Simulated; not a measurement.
# Optical response of a layer of PbO2 (model structure)

Wanted: the polarisability per area and the absorbance of a PbO2 (model structure) sheet. The cell was made here by substitution or stacking, whether or not such a phase is known.

Calculated with an electronic-structure code; DFT, PBE, plane-wave PAW, default files, scalar-relativistic, independent-particle optical response without local fields.

This is a report of a sequence of runs, with most program output left out.

## Step 1: Starting point

The cell holds 3 atoms: 1 Pb and 2 O. Cell: a = 3.309 Å, b = 3.309 Å, c = 27.956 Å, α = 90.0°, β = 90.0°, γ = 60.0°. All Sn replaced by Pb in a single layer of SnO2. Vacuum lies along c. The height across the vacuum is the one that the program set for its solve, not the one typed.

As a file:

```cif
data_structure
_symmetry_space_group_name_H-M 'P 1'
_symmetry_Int_Tables_number 1
_cell_length_a 3.3094
_cell_length_b 3.3094
_cell_length_c 27.9559
_cell_angle_alpha 90.000
_cell_angle_beta 90.000
_cell_angle_gamma 60.000
_cell_volume 265.15
loop_
_atom_site_label
_atom_site_type_symbol
_atom_site_fract_x
_atom_site_fract_y
_atom_site_fract_z
_atom_site_occupancy
Pb1 Pb 0.33333 0.33333 0.32249 1
O2 O 0.00000 0.00000 0.28532 1
O3 O 0.66667 0.66667 0.35965 1
```

## Step 2: Relaxation

The structure was built or cut out here, so it is relaxed before any spectrum is computed.

This step: DFT, PBE, plane-wave PAW, default files, scalar-relativistic, relaxation.

Input file input.yaml:

```yaml
crystal:
  lattice:
    - [3.30937203, 0.0, 0.0]
    - [1.65468602, 2.86600025, 0.0]
    - [0.0, 0.0, 18.03074667]
  atoms:
    - { symbol: Pb, position: [0.33333333, 0.33333333, 0.5] }
    - { symbol: O, position: [0.0, 0.0, 0.44237743] }
    - { symbol: O, position: [0.66666667, 0.66666667, 0.55762257] }
  periodic: [true, true, false]
kpoints:
  mp_grid: { grid: [9, 9, 1] }
scf:
  occupations: { method: fermi_dirac, width: 0.05 }
hamiltonian:
  xc: pbe
  pseudopotentials: { kind: paw }
output:
  forces: true
  stress: true
relax:
  f_tol: 0.02
  max_steps: 50
  cell: {}
```

Launch:

```bash
dft run input.yaml --threads 4 --pin off --max-ram 8192MiB --backend cpu --events-out ev --progress --plain --runs-dir out
```

It took 8.5 s on 4 threads of Intel Xeon Platinum 8488C (Sapphire Rapids), shared host; peak memory 0.6 GiB; 21 s of CPU time.

With the open boundary the program solves in a cell lengthened to 28.0 Å along the normal; volumes below are of that cell.

Step by step:

```tsv
step	energy less that of the first step (eV)	largest force component (eV/Å)	volume (Å³)
1	0.0000	0.8318	265.15
2	-0.1234	0.0344	279.37
3	-0.1233	0.0231	281.22
4	-0.1234	0.0027	281.12
5*	-0.1357	0.0016	281.12
6	-0.1354	0.0004	282.06
7*	-0.1359	0.0004	282.06
```

Relaxation steps marked * repeat the geometry before them on a plane-wave basis chosen anew for their cell, so energy and pressure can jump there.

The run keeps the 12 symmetry operations that it works with, so distortions that break them were not tested.

```tsv
cell as run	before	after	change
a (Å)	3.309	3.413	+3.1 %
b (Å)	3.309	3.413	+3.1 %
```

The atoms that moved most (Å, along periodic axes as changes of fractional coordinates times the final cell, across vacuum about the mean position):

```tsv
atom	dx	dy	dz	length
O3	0.000	0.000	0.023	0.023
O2	0.000	0.000	-0.023	0.023
```

Final coordinates:

```xyz
3
Lattice="3.4133 0.0000 0.0000 1.7066 2.9560 0.0000 0.0000 0.0000 27.9559" Properties=species:S:1:pos:R:3
Pb    1.7066    0.9853    9.0154
O     0.0000    0.0000    7.9534
O     3.4133    1.9706   10.0773
```

The relaxation ends with a largest force component of 4.3e-4 eV/Å.

## Step 3: Ground state and bands

The self-consistent density comes first; it also tells whether there is a gap, which decides the occupations and the need for a Drude term.

This step: DFT, PBE, plane-wave PAW, default files, scalar-relativistic, ground state.

The cell differs from the one that the last finished run ended in (c 27.956 → 17.120 Å).

Input file input.yaml:

```yaml
crystal:
  lattice:
    - [3.4132639558, -3.0e-09, 0.0]
    - [1.7066319805, 2.9559732941, 0.0]
    - [0.0, 0.0, 17.12]
  atoms:
    - { symbol: Pb, position: [0.3333333333, 0.3333333333, 0.5] }
    - { symbol: O, position: [0.0, 0.0, 0.4379714786] }
    - { symbol: O, position: [0.6666666667, 0.6666666667, 0.5620285214] }
kpoints:
  mp_grid: { grid: [9, 9, 1] }
  band_path:
    path:
      - [0.0, 0.0, 0.0]
      - [0.0, -0.5, 0.0]
      - [0.33333333, -0.33333333, 0.0]
      - [0.0, 0.0, 0.0]
    npoints: 20
scf:
  occupations: { method: fermi_dirac, width: 0.05 }
  n_extra_bands: 7
hamiltonian:
  xc: pbe
  pseudopotentials: { kind: paw }
output:
  forces: true
  stress: true
  populations: true
  write_bands: true
```

It took 1.6 s on 4 threads; peak memory 0.52 GiB.

This step gave:

* free energy: -13038.4364 eV
* Fermi energy: -3.480 eV
* gap by band count: 1.287 eV
* electrons: 26
* symmetry operations: 12
* gap on the path: 1.285 eV
* least direct gap on the path: 1.626 eV

There is a gap, 1.28 eV on the path, so no carriers' term is needed.

The electronic bands at the labelled points (eV, zero at the Fermi level; v1 is the highest filled band, c1 the lowest empty one):

```tsv
point	v4	v3	v2	v1	c1	c2	c3	c4
Γ	-1.88	-1.26	-1.07	-1.07	0.56	4.45	7.00	7.28
halfway	-2.59	-1.70	-0.97	-0.94	1.92	5.72	7.34	8.33
M	-3.24	-1.82	-0.88	-0.76	2.52	5.99	8.52	10.17
halfway	-3.47	-2.25	-0.94	-0.73	2.79	6.79	8.46	9.74
K	-3.63	-2.93	-0.81	-0.81	3.04	8.12	8.45	8.45
halfway	-2.78	-1.74	-1.12	-0.87	2.19	6.29	7.16	8.58
Γ	-1.88	-1.26	-1.07	-1.07	0.56	4.45	7.00	7.28
```

## Step 4: Spectrum

The spectrum is a sum over vertical transitions between filled and empty bands at the fixed density, so many empty bands are needed.

This step: DFT, PBE, plane-wave PAW, default files, scalar-relativistic, independent-particle optical response without local fields.

input.yaml, the sections that differ from step 3:

```yaml
kpoints:
  mp_grid: { grid: [9, 9, 1] }
scf:
  occupations: { method: fixed }
output:
  optics:
    e_range: [0, 10]
    de: 0.05
    sigma: 0.1
    nscf_kmesh: { grid: [18, 18, 1] }
    bands: { spectra_wanted_up_to: 10 }
# crystal, hamiltonian: as in step 3
```

Wall time 8.6 s (4 threads); peak memory 0.79 GiB; 32 s of CPU time.

Read-outs, printed or worked out from the files:

| Quantity | Value |
| --- | --- |
| static polarisability along x | 2.185 Å |
| onset (0.5 % absorbance, or the direct gap if higher) | 2.132 eV |
| strongest absorbance peak | 6.833 eV |
| peak absorbance | 20.78 % |
| least direct gap on the mesh | 1.626 eV |
| bands summed | 27 |
| spectra valid up to | 14.55 eV |
| program's estimate of the k-sum error in Im epsilon | 0.11 % |
| electrons in the f-sum | 9.301 |

The absorbance of the free sheet, E ∥ x or y has structure finer than the step of the table below, so its rows give means over 0.25 eV, whole bins alone (the curve runs from 0 to 10 eV). Peaks (eV: height): 5.750: 13.3, 6.850: 20.7.

Absorbance of the free sheet, E ∥ x or y against photon energy; means over each step:

```tsv
photon energy (eV)	absorbance of the free sheet, E ∥ x or y (%)
1.25	0
1.50	0.0108
1.75	0.172
2.00	0.379
2.25	0.755
2.50	3.18
2.75	4.08
3.00	4.11
3.25	4.25
3.50	3.88
3.75	3.50
4.00	3.54
4.25	4.12
4.50	4.15
4.75	4.03
5.00	4.37
5.25	5.16
5.50	8.04
5.75	12.4
6.00	9.98
6.25	8.86
6.50	9.96
6.75	17.6
7.00	14.1
7.25	7.40
7.50	4.87
7.75	3.56
8.00	3.00
8.25	3.99
8.50	2.94
8.75	2.72
9.00	2.93
9.25	2.98
9.50	2.32
9.75	3.15
```

The Im polarisability per area, E ∥ x or y has structure finer than the step of the table below, so its rows give means over 0.5 eV, whole bins alone (the curve runs from 0 to 10 eV). Peaks (eV: height): 2.60: 2.57, 5.75: 4.21, 6.85: 6.08.

The Im polarisability per area, E ∥ x or y by photon energy; means over each step:

```tsv
photon energy (eV)	Im polarisability per area, E ∥ x or y (Å)
1.0	0
1.5	0.0310
2.0	0.300
2.5	1.81
3.0	2.26
3.5	1.83
4.0	1.47
4.5	1.52
5.0	1.45
5.5	2.64
6.0	3.07
6.5	3.01
7.0	3.86
7.5	1.12
8.0	0.652
8.5	0.620
9.0	0.548
9.5	0.428
```

Table of Re polarisability per area, E ∥ x or y by photon energy:

photon energy (eV), Re polarisability per area, E ∥ x or y (Å) and a bar from the least value:
```
      0.0       2.18 ######################
      0.5       2.22 #######################
      1.0       2.33 #######################
      1.5       2.61 ########################
      2.0       3.06 ##########################
      2.5       3.95 ##############################
      3.0       2.02 ######################
      3.5       1.31 ###################
      4.0       1.54 ####################
      4.5       1.40 ###################
      5.0       1.84 #####################
      5.5       2.85 #########################
      6.0       0.32 ##############
      6.5       1.25 ##################
      7.0      -3.01 
      7.5      -1.64 ######
      8.0      -0.79 ##########
      8.5      -0.66 ##########
      9.0      -0.24 ############
      9.5      -0.01 #############
     10.0       0.16 ##############
```

## Step 5: Static response with local fields

A static field by perturbation theory: the induced potential is included, and the Born charges come with it.

This step: DFT, PBE, plane-wave PAW, default files, scalar-relativistic, static field response by perturbation theory with local fields.

input.yaml, the sections that differ from step 4:

```yaml
crystal:
  lattice:
    - [3.4132639558, -3.0e-09, 0.0]
    - [1.7066319805, 2.9559732941, 0.0]
    - [0.0, 0.0, 17.12]
  atoms:
    - { symbol: Pb, position: [0.3333333333, 0.3333333333, 0.5] }
    - { symbol: O, position: [0.0, 0.0, 0.4379714786] }
    - { symbol: O, position: [0.6666666667, 0.6666666667, 0.5620285214] }
  periodic: [true, true, false]
dielectric: {}
# kpoints, scf, hamiltonian: as in step 4
# output: removed
```

It took 22 s on 4 threads; peak memory 1.1 GiB.

Numbers from this step:

* static polarisability along x: 2.098 Å

Polarisability per area with local fields (Å):

```
2.10 0.00 0.00
0.00 2.10 0.00
0.00 0.00 0.25
```

Diagonal elements. Born, by row:

```tsv
atom	Z*xx (e)	Z*yy (e)	Z*zz (e)
Pb1	4.89	4.89	0.572
O2	-2.445	-2.445	-0.286
O3	-2.445	-2.445	-0.286
```

The principal values of the polarisability per area with local fields are 0.25, 2.10 and 2.10 Å.

## Step 6: Summary of results

```yaml
gap_on_the_path: 1.28 eV
least_direct_gap_on_the_path: 1.63 eV
static_polarisability_along_x: 2.18 Å
onset_0p5_absorbance_or_the_direct_gap_if_higher: 2.13 eV
strongest_absorbance_peak: 6.83 eV
peak_absorbance: 20.8 %
static_polarisability_along_x_static_response_with_local_fields: 2.10 Å
```

At this level (PBE, independent particles) the PbO2 sheet has a static in-plane polarisability of 2.18 Å (2.10 Å with local fields) and absorbs 0.6 % of green light at normal incidence. The gap is indirect (1.28 eV), so absorption without phonons can begin only at the direct gap of 1.63 eV. The absorbance passes 0.5 % only at 2.13 eV, 0.51 eV above the least direct gap: the lowest transitions are weak or forbidden for this polarisation, or few states take part. In the base run the highest peak of the absorbance is 20.8 % of normally incident light, at 6.83 eV (E ∥ x, up to 10 eV). With local fields and the functional's kernel the static response is 2.10 against 2.18 for independent particles (-4 %). In the base spectrum excitons and phonon-assisted transitions are missing, and so are local fields; PBE gaps are as a rule too small, which pulls the onset down and the polarisability up, while the missing spin-orbit coupling works the other way with such heavy atoms. In the base run ε includes the program's bounded estimate of what the bands above those summed add. Spin-orbit coupling is left out although heavy atoms are present. In the base run the cell is 17.1 Å high, and the in-plane polarisability is (ε − 1) times that height over 4π; a run in another cell uses its own height.

[Logs are printed without paths, hosts, clocks, repeated set-up lines and the standing remarks that a program may print on its own settings, such as how far it seeks lower states.]

[Hosts, paths, dates, database ids (printed as entryN), source tags and the programs' standing remarks are cut or masked in the printed files.]
